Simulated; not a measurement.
# CdBr2: band edges, effective masses and transport, part 2 of 3

Wanted: the gap, valleys, effective masses and constant-relaxation-time transport of CdBr2.

DFT LDA, scalar-relativistic, plane waves, PAW; PAW set soft_1.

So far, gap on the ground-state mesh (eV): step 2 (a first look on a coarse mesh) 2.55; step 3 (relaxing cell and atoms, k-mesh 9×9×9, smearing width 0.02 eV) 2.62. The relaxed cell has a = 3.911, c = 18.380 Å (conventional setting).

The database entry behind the starting cell has ideal inner coordinates that were not refined, so it need not match the best structure at ambient conditions.

## (4) Tight relaxation

The runs that follow take small differences, which need a base closer to rest than an ordinary relaxation gives.

File input.yaml:

```yaml
crystal:
  lattice:
    - [1.9556618367, 1.1291018879, 6.1268168806]
    - [-1.9556618367, 1.1291018879, 6.1268168806]
    - [0.0, -2.2582037758, 6.1268168806]
  atoms:
    - { symbol: Cd, position: [1.0, 0.0, 0.0] }
    - { symbol: Br, position: [0.2493415762, 0.2493415762, 0.2493415762] }
    - { symbol: Br, position: [0.7506584238, 0.7506584238, 0.7506584238] }
kpoints:
  mp_grid: { grid: [9, 9, 9] }
hamiltonian:
  xc: lda
  pseudopotentials: { kind: paw, paw: { folder: soft_1 }, xc_functional: pbe }
scf:
  occupations: { method: fixed }
output:
  forces: true
  stress: true
  eigenvalues: true
relax:
  adjacent_minimum: "off"
  f_tol: 0.001
  max_steps: 60
  cell: { stress_tol: 0.01 }
```

Command:

```sh
dft run input.yaml --threads 4 --pin off --max-ram 10240MiB --backend cpu --events-out ev --progress --plain --runs-dir out
```

Numbers of over 12 decimals in the logs are rounded to 6 here.

The log of the run:

```text
[...]
Crystal: 3 atoms, lattice volume = 81.173 Å³
Basis set: ecut = 420 eV, 1623 PW (Γ), FFT grids on a1−a3, a2−a3, a3
Bands: 21, of which v1, the nominal top of the filled ones, is band 17 counted from 1 (16 counted from 0)
Symmetry: 12 space group operations
[...]
k-points: 85 of 729
[...]
--- Relaxed structure (4 steps of the walk, 4 accepted, 1 SCFs on fresh bases) ---
[...]
cell:  # Å, volume = 81.0974 Å³
    - [1.956507, 1.129590, 6.115805]
    - [-1.956507, 1.129590, 6.115805]
    - [-6.191086560710799e-19, -2.259179, 6.115805]
  atoms:
    - { symbol: Cd, position: [1.0, 5.551115123125783e-17, 0.0] }
    - { symbol: Br, position: [0.249246, 0.249246, 0.249246] }
    - { symbol: Br, position: [0.750754, 0.750754, 0.750754] }
[key lines of the parts left out:]
SCF converged after 6 iterations
Free energy (F): -13508.151433 eV
Fermi energy:    4.836738 eV
P = ⅓ Tr σ = -0.0006 GPa (-0.006 kbar)
```

Run time: 11 s. Hardware: 4 threads of Arm Neoverse V1, shared host; peak memory 0.44 GiB; 40 s of CPU time.

The steps of the relaxation:

| step | energy less that of the first step (eV) | largest force component (eV/Å) | pressure (GPa) | volume (Å³) |
| --- | --- | --- | --- | --- |
| 1 | 0.0000 | 0.0015 | 0.00 | 81.17 |
| 2 | 0.0000 | 0.0026 | -0.01 | 81.13 |
| 3 | 0.0000 | 0.0017 | -0.01 | 81.13 |
| 4 | 0.0000 | 0.0002 | 0.00 | 81.10 |
| 5* | 0.0000 | 0.0002 | 0.00 | 81.10 |

Relaxation steps marked * repeat the geometry before them on a plane-wave basis chosen anew for their cell, so energy and pressure can jump there.

The run keeps the 12 symmetry operations that it works with, so distortions that break them were not tested.

| conventional cell, symmetrised | before | after | change |
| --- | --- | --- | --- |
| a (Å) | 3.911 | 3.913 | +0.0 % |
| b (Å) | 3.911 | 3.913 | +0.0 % |
| c (Å) | 18.380 | 18.347 | -0.2 % |
| volume (Å³/atom) | 27.06 | 27.03 | -0.1 % |

Final coordinates:

```
Cd Br
1.0
     1.95651    1.12959    6.11581
    -1.95651    1.12959    6.11581
     0.00000   -2.25918    6.11581
Cd Br
1 2
Direct
  0.00000 0.00000 0.00000
  0.24925 0.24925 0.24925
  0.75075 0.75075 0.75075
```

Numbers from this step:

| Quantity | Value |
| --- | --- |
| pressure | -6.28e-4 GPa |
| volume per atom | 27.03 Å³/atom |
| gap on the ground-state mesh | 2.612 eV |
| direct gap on the ground-state mesh | 2.831 eV |

The cell shrank by 0.1 % in volume.

## (5) Band mesh and path

A mesh of 18×18×18 points at fixed density shows where the extrema lie and feeds the interpolation.

File input.yaml:

```yaml
crystal:
  lattice:
    - [1.9565067018, 1.1295896709, 6.1158053833]
    - [-1.9565067018, 1.1295896709, 6.1158053833]
    - [0.0, -2.2591793419, 6.1158053833]
  atoms:
    - { symbol: Cd, position: [1.0, 0.0, 0.0] }
    - { symbol: Br, position: [0.2492458629, 0.2492458629, 0.2492458629] }
    - { symbol: Br, position: [0.7507541371, 0.7507541371, 0.7507541371] }
kpoints:
  mp_grid: { grid: [9, 9, 9] }
  band_path:
    path:
      - [[0.0, 0.0, 0.0], [0.5, 0.5, 0.5], [0.81059059, 0.18940941, 0.5]]
      - [[0.5, -0.18940941, 0.18940941], [0.5, 0.0, 0.0], [0.0, 0.0, 0.0], [0.34470471, -0.34470471, 0.0]]
      - [[0.65529529, 0.0, 0.34470471], [0.5, 0.0, 0.5], [0.0, 0.0, 0.0]]
    npoints: 8
hamiltonian:
  xc: lda
  pseudopotentials: { kind: paw, paw: { folder: soft_1 }, xc_functional: pbe }
scf:
  occupations: { method: gaussian, width: 0.01 }
  n_extra_bands: 9
output:
  eigenvalues: true
  boltztrap: { nscf_kmesh: [18, 18, 18] }
checkpoint:
  read: start.run
  write: ck
  compress: false
  write_wavefunctions: false
  write_every: 100000
```

The log of the run:

```text
[...]
Crystal: 3 atoms, lattice volume = 81.097 Å³
Basis set: ecut = 420 eV, 1623 PW (Γ), FFT grids on a1−a3, a2−a3, a3
Bands: 26, of which v1, the nominal top of the filled ones, is band 17 counted from 1 (16 counted from 0)
Symmetry: 12 space group operations
[...]
k-points: 85 of 729
[...]
SCF iter   2: F=-13508.151433 eV  HF=-13508.151433 eV  |F-HF|=7.82e-11  |Δ(HF+E_count)|=   7.64e-8  Δρ=4.76e-7  dr2=1.14e-10  ethr=1.00e-12  ⟨swp⟩=6.6  Hψ=8583  notcnv=0
SCF 1 converged in 2 iterations: F = -13508.151433 eV  dr2 = 1.14e-10
[...]
NSCF: frozen V_eff on 59 k-points
[...]
SCF converged after 2 iterations
Free energy (F): -13508.151433 eV
[...]
Internal energy: -13508.151433 eV  (E = F + TS)
E sigma→0 (E₀):  -13508.151433 eV
Fermi energy:    6.142891 eV
[...]
--- Band table (eV; the first three rows and the last of 85) ---
  k-point 0: bands = [... 13 lower, 4.2803, 4.6045, 4.6181, 4.6181, 7.4490, 9.8295, 12.6241, 12.6241, ... 5 higher]
  k-point 1: bands = [... 13 lower, 4.1595, 4.1620, 4.5800, 4.6585, 8.0392, 10.3351, 12.0092, 12.8595, ... 5 higher]
  k-point 2: bands = [... 13 lower, 3.3518, 3.8595, 4.4973, 4.5359, 8.9125, 10.8735, 12.0132, 13.3640, ... 5 higher]
  k-point 84: bands = [... 13 lower, 3.8585, 3.9743, 4.4592, 4.7708, 9.1113, 10.4565, 12.5927, 13.0928, ... 5 higher]
```

Run time: 12 s. Hardware: 4 threads; peak memory 0.74 GiB; 46 s of CPU time.

Electronic bands along the path, in eV, zero at the Fermi level of the run; v1 is the highest filled band, c1 the lowest empty one:

| point | v4 | v3 | v2 | v1 | c1 | c2 | c3 |
| --- | --- | --- | --- | --- | --- | --- | --- |
| Γ | -1.86 | -1.54 | -1.52 | -1.52 | 1.31 | 3.69 | 6.48 |
| halfway | -1.96 | -1.96 | -1.43 | -1.43 | 2.08 | 3.76 | 6.62 |
| T | -2.03 | -2.03 | -1.36 | -1.36 | 2.82 | 3.78 | 6.79 |
| halfway | -2.76 | -2.42 | -2.11 | -1.62 | 2.95 | 5.54 | 6.07 |
| H2 | -3.71 | -3.37 | -2.00 | -1.84 | 2.95 | 5.33 | 6.17 |
| jump to H0 | -3.71 | -3.37 | -2.00 | -1.84 | 2.95 | 5.33 | 6.17 |
| halfway | -3.51 | -3.49 | -2.03 | -2.02 | 3.12 | 5.88 | 6.48 |
| L | -3.24 | -2.84 | -2.29 | -1.79 | 2.71 | 4.85 | 6.66 |
| halfway | -2.98 | -2.37 | -1.67 | -1.66 | 2.88 | 4.75 | 6.12 |
| Γ | -1.86 | -1.54 | -1.52 | -1.52 | 1.31 | 3.69 | 6.48 |
| halfway | -3.46 | -2.46 | -2.24 | -1.30 | 3.12 | 5.15 | 5.90 |
| S0 | -3.95 | -3.35 | -2.01 | -1.85 | 2.99 | 5.53 | 6.08 |
| jump to S2 | -3.95 | -3.35 | -2.01 | -1.85 | 2.99 | 5.53 | 6.08 |
| halfway | -3.47 | -2.78 | -1.84 | -1.52 | 2.35 | 4.77 | 5.99 |
| F | -3.09 | -2.77 | -1.42 | -1.34 | 1.87 | 4.03 | 6.08 |
| halfway | -2.86 | -2.52 | -1.48 | -1.39 | 2.77 | 4.28 | 6.16 |
| Γ | -1.86 | -1.54 | -1.52 | -1.52 | 1.31 | 3.69 | 6.48 |

The electronic bands as a text plot (rows in eV, shown from -5.4 to 5.2 only; labels by their first letter):

```
    5.0 |        +   ++     ++++++         ++
    4.6 |       +                 ++     ++         ++       +
    4.1 |      +                    ++  +             +++++++ +
    3.7 |++++++                       ++                       ++
    3.2 |       ++      ++++                ++++++
    2.8 |   ++++  ++++++    +++++++        +      ++      +++
    2.3 |                          +     ++         ++   +   +
    1.9 |  +                        ++                +++     +
    1.5 |++                           +++                      ++
    1.0 |
    0.6 |
    0.1 |
   -0.3 |
   -0.8 |
   -1.2 |  ******                        ******       ********
   -1.7 |**    **********    **************    ********  ********
   -2.1 | ***********************  **** *****   ****         ***
   -2.5 |        *****          ******   ** ****     *    *****
   -3.0 |   ******  * *     ****  **       * **    ** ********
   -3.4 |         ** **** *********        **  **** **
   -3.9 |           *  ****      *           *******       **
   -4.3 |    ***     ***   ******                  *     **
   -4.8 |  **   ****             **        ****     *****  ***
   -5.2 |**         *************  ********    ************   ***
         Γ    T       H|H    L         Γ         S|S   F        Γ
```

The path shows an indirect gap of 2.60 eV (valence top between Γ and S0, conduction bottom at Γ). The least direct gap is 2.83 eV.

## (6) Locating the extrema

An extremum need not lie on a mesh point. Small steps around each candidate give slope and curvature, and a Newton step moves towards the true extremum.

input.yaml, the sections that differ from step 5:

```yaml
kpoints:
  mp_grid: { grid: [9, 9, 9] }
output:
  eigenvalues: true
  eigenstates:
    kpoints:
      - [0.0, 0.166666667, -0.166666667]
      - [0.016308766, 0.150357901, -0.166666667]
      - [0.009415871, 0.176082537, -0.185498408]
      - [0.050979248, 0.217645914, -0.115687419]
      - [0.018190065, 0.161792653, -0.179982718]
      - [0.004874013, 0.148476602, -0.153350615]
      - [0.047579811, 0.191182399, -0.130618895]
      - [-0.024515733, 0.119086856, -0.202714438]
      [... 30 more points cut here ...]
# crystal, hamiltonian, scf, checkpoint: as in step 5
```

The log of the run:

```text
[...]
Crystal: 3 atoms, lattice volume = 81.097 Å³
Basis set: ecut = 420 eV, 1623 PW (Γ), FFT grids on a1−a3, a2−a3, a3
Bands: 26, of which v1, the nominal top of the filled ones, is band 17 counted from 1 (16 counted from 0)
Symmetry: 12 space group operations
[...]
k-points: 85 of 729
[...]
SCF iter   2: F=-13508.151433 eV  HF=-13508.151433 eV  |F-HF|=7.82e-11  |Δ(HF+E_count)|=   7.64e-8  Δρ=4.76e-7  dr2=1.14e-10  ethr=1.00e-12  ⟨swp⟩=6.6  Hψ=8583  notcnv=0
SCF 1 converged in 2 iterations: F = -13508.151433 eV  dr2 = 1.14e-10
[...]
SCF converged after 2 iterations
Free energy (F): -13508.151433 eV
[...]
Internal energy: -13508.151433 eV  (E = F + TS)
E sigma→0 (E₀):  -13508.151433 eV
Fermi energy:    6.142891 eV
[...]
--- Band table (eV; the first three rows and the last of 85) ---
  k-point 0: bands = [... 13 lower, 4.2803, 4.6045, 4.6181, 4.6181, 7.4490, 9.8295, 12.6241, 12.6241, ... 5 higher]
  k-point 1: bands = [... 13 lower, 4.1595, 4.1620, 4.5800, 4.6585, 8.0392, 10.3351, 12.0092, 12.8595, ... 5 higher]
  k-point 2: bands = [... 13 lower, 3.3518, 3.8595, 4.4973, 4.5359, 8.9125, 10.8735, 12.0132, 13.3640, ... 5 higher]
  k-point 84: bands = [... 13 lower, 3.8585, 3.9743, 4.4592, 4.7708, 9.1113, 10.4565, 12.5927, 13.0928, ... 5 higher]
```

Elapsed: 2.6 s, on 4 threads; peak memory 0.42 GiB.

## (7) Search between mesh points

input.yaml, the sections that differ from step 6:

```yaml
output:
  eigenvalues: true
  eigenstates:
    kpoints:
      - [0.0, 0.1754847, -0.1754847]
      - [0.005436255, 0.170048445, -0.1754847]
      - [0.003138624, 0.178623324, -0.181761947]
      - [0.016993083, 0.192477783, -0.158491618]
      - [0.006063355, 0.173860029, -0.179923384]
      - [0.001624671, 0.169421345, -0.171046016]
      - [0.015859937, 0.183656611, -0.163468776]
      - [-0.008171911, 0.159624763, -0.187500624]
      [... 30 more points cut here ...]
# crystal, kpoints, hamiltonian, scf, checkpoint: as in step 6
```

The log of the run:

```text
[...]
Crystal: 3 atoms, lattice volume = 81.097 Å³
Basis set: ecut = 420 eV, 1623 PW (Γ), FFT grids on a1−a3, a2−a3, a3
Bands: 26, of which v1, the nominal top of the filled ones, is band 17 counted from 1 (16 counted from 0)
Symmetry: 12 space group operations
[...]
k-points: 85 of 729
[...]
--- Band table (eV; the first three rows and the last of 85) ---
  k-point 0: bands = [... 13 lower, 4.2803, 4.6045, 4.6181, 4.6181, 7.4490, 9.8295, 12.6241, 12.6241, ... 5 higher]
  k-point 1: bands = [... 13 lower, 4.1595, 4.1620, 4.5800, 4.6585, 8.0392, 10.3351, 12.0092, 12.8595, ... 5 higher]
  k-point 2: bands = [... 13 lower, 3.3518, 3.8595, 4.4973, 4.5359, 8.9125, 10.8735, 12.0132, 13.3640, ... 5 higher]
  k-point 84: bands = [... 13 lower, 3.8585, 3.9743, 4.4592, 4.7708, 9.1113, 10.4565, 12.5927, 13.0928, ... 5 higher]
[key lines of the parts left out:]
SCF converged after 2 iterations
Free energy (F): -13508.151433 eV
Fermi energy:    6.142891 eV
```

Wall time 2.6 s (4 threads); peak memory 0.42 GiB.

## (8) Curvature at the band edges

The curvature is taken from levels at small steps around each extremum, in 13 directions and at two step lengths.

input.yaml, the sections that differ from step 7:

```yaml
output:
  eigenvalues: true
  eigenstates:
    kpoints:
      - [0.0, 0.0, 0.0]
      - [0.002491102, -0.002491102, 0.0]
      - [0.001438238, 0.001438238, -0.002876476]
      - [0.007786885, 0.007786885, 0.007786885]
      - [0.002778463, -0.000744487, -0.002033976]
      - [0.000744487, -0.002778463, 0.002033976]
      - [0.007267634, 0.003744684, 0.005506159]
      - [-0.003744684, -0.007267634, -0.005506159]
      [... 204 more points cut here ...]
# crystal, kpoints, hamiltonian, scf, checkpoint: as in step 7
```

The log of the run:

```text
[...]
Crystal: 3 atoms, lattice volume = 81.097 Å³
Basis set: ecut = 420 eV, 1623 PW (Γ), FFT grids on a1−a3, a2−a3, a3
Bands: 26, of which v1, the nominal top of the filled ones, is band 17 counted from 1 (16 counted from 0)
Symmetry: 12 space group operations
[...]
k-points: 85 of 729
[...]
SCF iter   2: F=-13508.151433 eV  HF=-13508.151433 eV  |F-HF|=7.82e-11  |Δ(HF+E_count)|=   7.64e-8  Δρ=4.76e-7  dr2=1.14e-10  ethr=1.00e-12  ⟨swp⟩=6.6  Hψ=8583  notcnv=0
SCF 1 converged in 2 iterations: F = -13508.151433 eV  dr2 = 1.14e-10
[...]
SCF converged after 2 iterations
Free energy (F): -13508.151433 eV
[...]
Internal energy: -13508.151433 eV  (E = F + TS)
E sigma→0 (E₀):  -13508.151433 eV
Fermi energy:    6.142891 eV
[...]
--- Band table (eV; the first three rows and the last of 85) ---
  k-point 0: bands = [... 13 lower, 4.2803, 4.6045, 4.6181, 4.6181, 7.4490, 9.8295, 12.6241, 12.6241, ... 5 higher]
  k-point 1: bands = [... 13 lower, 4.1595, 4.1620, 4.5800, 4.6585, 8.0392, 10.3351, 12.0092, 12.8595, ... 5 higher]
  k-point 2: bands = [... 13 lower, 3.3518, 3.8595, 4.4973, 4.5359, 8.9125, 10.8735, 12.0132, 13.3640, ... 5 higher]
  k-point 84: bands = [... 13 lower, 3.8585, 3.9743, 4.4592, 4.7708, 9.1113, 10.4565, 12.5927, 13.0928, ... 5 higher]
```

It took 5.6 s on 4 threads; peak memory 0.46 GiB; 21 s of CPU time.

Numbers from this step:

| Quantity | Value |
| --- | --- |
| gap | 2.603 eV |
| least direct gap at the extrema | 2.831 eV |

Principal masses from central differences at 0.008 and 0.03 1/Å; none where several bands meet, where no mass tensor could be fitted or where the gap at the point is too small for a parabola. Band extrema:

| band | point | k1 | k2 | k3 | valleys in the zone | degeneracy | E - E_VBM (eV) | direct gap there (eV) | m1 (m_e) | m2 (m_e) | m3 (m_e) | DOS mass of one valley (m_e) | conductivity mass (m_e) | non-parabolicity (1/eV) |
| --- | --- | --- | --- | --- | --- | --- | --- | --- | --- | --- | --- | --- | --- | --- |
| conduction | Γ | 0 | 0 | 0 | 1 | 1 | 2.603 | 2.831 | 0.23 | 0.23 | 0.232 | 0.231 | 0.231 | - |
| conduction | F | 0 | -0.5 | -0.5 | 3 | 1 | 3.163 | 3.202 | 0.39 | 0.438 | 0.736 | 0.501 | 0.483 | - |
| valence | Γ-S_0 0.51 | 0 | 0.1751 | -0.1751 | 6 | 1 | 0 | 4.426 | 0.437 | 1.99 | 9.97 | 2.05 | 1.04 | - |
| valence | (0.09,-0.28,-0.19) | 0.0873 | -0.283 | -0.1923 | 12 | 1 | -0.0165 | 4.123 | 0.404 | 1.71 | 30.1 | 2.75 | 0.969 | - |

Cartesian directions of the cell. Directional masses, by row:

| band | point | branch from the edge | offset from the edge (eV) | m along 100 (m_e) | m along 010 (m_e) | m along 001 (m_e) | m along 110 (m_e) | m along 101 (m_e) | m along 011 (m_e) | m along 111 (m_e) |
| --- | --- | --- | --- | --- | --- | --- | --- | --- | --- | --- |
| conduction | Γ | 1 | 0 | 0.23 | 0.23 | 0.232 | 0.23 | 0.231 | 0.231 | 0.231 |
| conduction | F | 1 | 0 | 0.522 | 0.426 | 0.514 | 0.569 | 0.648 | 0.52 | 0.708 |
| valence | Γ-S_0 0.51 | 1 | 0 | 1.26 | 1.67 | 0.67 | 1.15 | 4.26 | 1.91 | 8.43 |
| valence | (0.09,-0.28,-0.19) | 1 | 0 | 1.92 | 1.09 | 0.604 | 1.65 | 0.807 | 0.414 | 0.553 |

The refined gap is 2.603 eV, 9 meV under the value on the ground-state mesh, which misses an extremum.

(Continued in part 3 of 3.)

[Launcher and loader lines and one remark on files are left out of these logs.]

[Logs are printed without paths, hosts, clocks, repeated set-up lines and the standing remarks that a program may print on its own settings, such as how far it seeks lower states.]

[Hosts, paths, dates, database ids (printed as entryN), source tags and the programs' standing remarks are cut or masked in the printed files.]
